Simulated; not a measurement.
# V_F in LiF (Fm-3m), charge 0, part 3 of 3

How does the lattice of LiF (Fm-3m) respond to V_F at charge 0, and which states lie at the filling edge? The model is a cell of 54 host atoms with 1 F taken out.

Plane-wave PAW DFT, PBEsol and HSE06; relaxation and single points of a defect supercell.

So far. Step 3 (Geometry, HSE06): The largest force component ends at 0.0231 eV/Å, within the tolerance of 0.03 eV/Å. Step 4 (Single point on the relaxed structure): Under HSE06 at the zone centre alone, the highest filled state is spin up, spread over 9 of 53 atoms, and the lowest empty one, 2.53 eV above it, is spin down, spread over 11 of 53 atoms.

## 4. Single point on the relaxed structure (continued)

Level of this step: plane-wave PAW DFT, HSE06; single point of a supercell; PAW set soft_1.

Valence density in the ac plane at fractional y = 0.500, through the centre, with atoms of F within 0.45 Å of it. It is the smooth field of the valence electrons, not physical close to the nuclei.

Values in units of 1e0 e/Å³, 13 rows by 16 columns, each cell a mean:
```
0.2 0.5 0.6 0.2 0.1 0.1 0.4 0.7 0.3 0.1 0.1 0.2 0.6 0.5 0.1 0.1
0.2 2.0 7.1 3.2 0.3 0.1 0.9 5.7 5.5 0.7 0.1 0.4 3.6 6.9 1.7 0.1
0.1 0.7 5.3 6.0 1.0 0.1 0.3 3.2 7.3 2.1 0.2 0.1 1.5 7.2 4.0 0.4
0.1 0.1 0.3 0.7 0.4 0.1 0.1 0.2 0.6 0.6 0.2 0.1 0.1 0.5 0.7 0.3
0.1 0.2 0.2 0.1 0.1 0.1 0.1 0.1 0.1 0.1 0.1 0.1 0.3 0.2 0.1 0.1
0.2 1.6 4.0 1.3 0.1 0.1 0.1 0.1 0.1 0.1 0.1 0.4 2.5 3.6 0.7 0.1
0.1 1.3 8.3 6.7 0.8 0.1 0.1 0.1 0.1 0.1 0.1 0.2 2.6 9.8 4.2 0.4
0.1 0.1 0.9 1.9 0.7 0.1 0.1 0.1 0.1 0.1 0.1 0.1 0.2 1.4 1.6 0.4
0.1 0.1 0.1 0.1 0.1 0.1 0.1 0.1 0.1 0.1 0.1 0.1 0.1 0.1 0.1 0.1
0.2 1.0 1.6 0.5 0.1 0.1 0.6 1.6 0.8 0.1 0.1 0.3 1.3 1.3 0.3 0.1
0.2 1.8 8.9 5.5 0.6 0.1 0.7 6.6 8.1 1.3 0.1 0.3 3.5 9.6 3.1 0.2
0.1 0.3 2.6 4.0 0.9 0.1 0.1 1.5 4.5 1.8 0.2 0.1 0.6 3.9 3.1 0.5
0.1 0.1 0.1 0.3 0.2 0.1 0.1 0.1 0.3 0.3 0.1 0.1 0.1 0.2 0.3 0.2
```
Columns run along a (8.5 Å), rows up along c (8.5 Å). Atoms in or near the plane, at fractional coordinates: F at (0.17, 0.17), F at (0.17, 0.50), F at (0.17, 0.83), F at (0.50, 0.17), F at (0.50, 0.83), F at (0.83, 0.17), F at (0.83, 0.50), F at (0.83, 0.83).

## 5. Single point

Exact exchange opens the gap and lessens the self-interaction that spreads bound carriers; this run is a single point that starts from the saved hybrid relaxation.

The sampling is now one point at (¼, ¼, ¼).

The input, q0_M1.hybq/input.yaml:

```yaml
crystal:
  checkpoint: "../q0_M1.hrelax.run"
  host: checkpoint
basis:
  ecutwfc: 420
  xc_grid: 2
hamiltonian:
  xc: hse06
  pseudopotentials: { kind: paw, paw: { folder: soft_1 } }
kpoints:
  mp_grid: { grid: [1, 1, 1], shift: [0.25, 0.25, 0.25] }
magnetization:
  spin_polarized: true
  initial_magnetization: 1
  spin_locking: { lock_magnetization: hard }
scf:
  occupations: { method: fixed }
  max_iter: 60
output:
  forces: true
  charged_corrections:
    epsilon: 2.09
    static_epsilon: 9.46
    defect_position: [0.5, 0.5, 0.5]
  eigenvalues: true
checkpoint:
  read: "../q0_M1.hrelax.run"
  write: "../q0_M1.hybq.run"
  compress: false
  write_wavefunctions: false
  write_every: 100000
```

Run with:

```
$ dft run input.yaml --threads 4 --pin off --max-ram 14131MiB --backend cpu --events-out ev --progress --plain --runs-dir out
```

Numbers of over 12 decimals in the logs are rounded to 6 here.

The log of the run:

```text
[...]
Warning: kpoints.mp_grid.shift: disabling space-group detection — at a shift other than 0 and half a step a hybrid functional's run that is held to the crystal's symmetry can end above its lowest state, and by default nothing tells of it, so the full k-mesh [...]
[...]
Crystal: 53 atoms, lattice volume = 434.138 Å³
Basis set: ecut = 420 eV, 8441 PW (Γ), exchange–correlation on 120×120×120 points (8 copies of the dense FFT grid, shifted against one another)
Bands: 185, of which v1, the nominal top of the filled ones, is band 132 counted from 1 (131 counted from 0)
Symmetry: 1 space group operations
k-points: 1
[...]
Frozen-core exchange: fock
[...]
SCF iter   5: F=-26622.599856 eV  HF=-26622.599855 eV  |F-HF|=5.84e-7  |Δ(HF+E_count)|=   6.90e-5  Δρ=4.19e-5 (↑4.19e-5 ↓3.97e-5)  dr2=5.49e-6  dr2_m=3.39e-6  M=1.000 μB ∫|m|=1.017 μB  ethr=6.26e-8  ⟨swp⟩=3.0  Hψ=860  notcnv=0
[...]
E sigma→0 (E₀):  -26622.602334 eV
Fermi energy:    6.189897 (↑ 6.189897, ↓ -0.862936) eV
[...]
--- Forces (eV/Å), atoms counted from 1 ---
  atom   1  Li    -0.00361892    -0.00079289    -0.00209286
  atom   2  F     -0.00491438    -0.00348740     0.00590008
  [... 7 atoms left out ...]
  atom  10  F     -0.00241258     0.00062258    -0.00384035
  [... 1 atom left out ...]
  atom  12  F      0.00655375    -0.00028733    -0.00425037
  [... 15 atoms left out ...]
  atom  28  Li     0.00126892    -0.00557360    -0.00100130
  atom  29  F     -0.00160967    -0.00120468    -0.00581221
  [... 2 atoms left out ...]
  atom  32  Li     0.00139078     0.00361397     0.00111344
  atom  33  F      0.00118382     0.00007680    -0.00002608
  atom  34  Li    -0.00161611     0.00222329    -0.00021948
  [... 9 atoms left out ...]
  atom  44  Li    -0.00569963    -0.00311677     0.00078678
  [... 1 atom left out ...]
  atom  46  Li     0.00571042     0.00241518     0.00266609
  [... 3 atoms left out ...]
  atom  50  Li     0.00943852    -0.00057696     0.00218328
  [... 3 atoms left out ...]
  max |Σ_I F_I| component: 1.03e-5 eV/Å
--- Band table (eV) ---
[...]
[key lines of the parts left out:]
Magnetization: 1.0000 μB (132.0000 up, 131.0000 down)
Free energy (F): -26622.602334 eV
```

Run time: 2.9 min. Hardware: 4 threads of Arm Neoverse V1, shared host; peak memory 1.9 GiB; 11 min of CPU time.

Under HSE06 at one point at (¼, ¼, ¼) the largest force component on this structure is 0.01 eV/Å. Filled and empty levels lie 2.57 eV apart, against 1.76 eV under PBEsol at the same k-points.

The largest moments in the atoms' spheres: Li44 0.02, Li46 0.02, Li50 0.02, Li28 0.02, Li34 0.02, Li32 0.02 μB.

From the caveats of place-levels on the HSE06 run of this state at one point at (¼, ¼, ¼), each cut to its opening words:

- charge 0 (1 μB): its alignment with the host at atomic sites is doubtful: the cell is too small to show whether the defect's potential has decayed: take a larger one
- charge 0 (1 μB): flagged: stability check not made

## 6. Summary of results

| Item | Value |
| --- | --- |
| charge | 0 |
| total moment | 1.00 μB, locked in the input |
| energy gained in the first finished relaxation of this state as set up | 0.36 eV, from the randomly displaced start |
| largest displacement from the ideal sites (PBEsol) | 0.05 Å |
| atoms nearest to the centre (PBEsol) | Li 2.04, Li 2.05, Li 2.05, Li 2.05, Li 2.05, Li 2.05 Å |
| highest filled state at the first k-point | spin up, spread over 9 of 53 atoms |
| lowest empty state at the first k-point | 2.53 eV above it, spin down, spread over 11 of 53 atoms |
| largest moment in an atom's sphere | 0.02 μB on Li44, 2.0 Å from the centre; 5 others come within a tenth of that |
| largest contact hyperfine coupling | 152 MHz (19F, F39) |
| largest moment in an atom's sphere | 0.02 μB on Li44, 2.0 Å from the centre; 5 others come within a tenth of that |

What this shows: At charge 0 the cell relaxes by 0.36 eV from its start (a figure that depends in part on that start) in its first finished relaxation; after the last one (PBEsol) atoms stand up to 0.05 Å from the ideal sites; at the first k-point the highest filled state is spread over 9 of 53 atoms and the lowest empty one lies 2.53 eV above it. place-levels (HSE06) holds charge 0 at 1 μB, and puts (+1/0) at 7.62 eV and (0/−1) at 9.15 eV above the valence top, with a gap of 11.55 eV. The energy fell by 0.357 eV from the randomly displaced start; against the sites as typed, Li32 ends farthest off, by 0.05 Å, once the mean shift is taken out. The forces under HSE06 were under the tolerance (0.03 eV/Å) from the start, so no atom moved. Keep in mind: one k-point off the zone centre stands for the whole zone; the images are only 8.5 Å apart.

[Logs are printed without paths, hosts, clocks, repeated set-up lines and the standing remarks that a program may print on its own settings, such as how far it seeks lower states.]

[Hosts, paths, dates, database ids (printed as entryN), source tags and the programs' standing remarks are cut or masked in the printed files.]

[A defect's name tells the site on which it was built; relaxed atoms can leave that site.]

[For some hosts the program warned that the k-mesh of the response run may be too coarse for force constants and the static dielectric constant; such warnings are not shown here.]
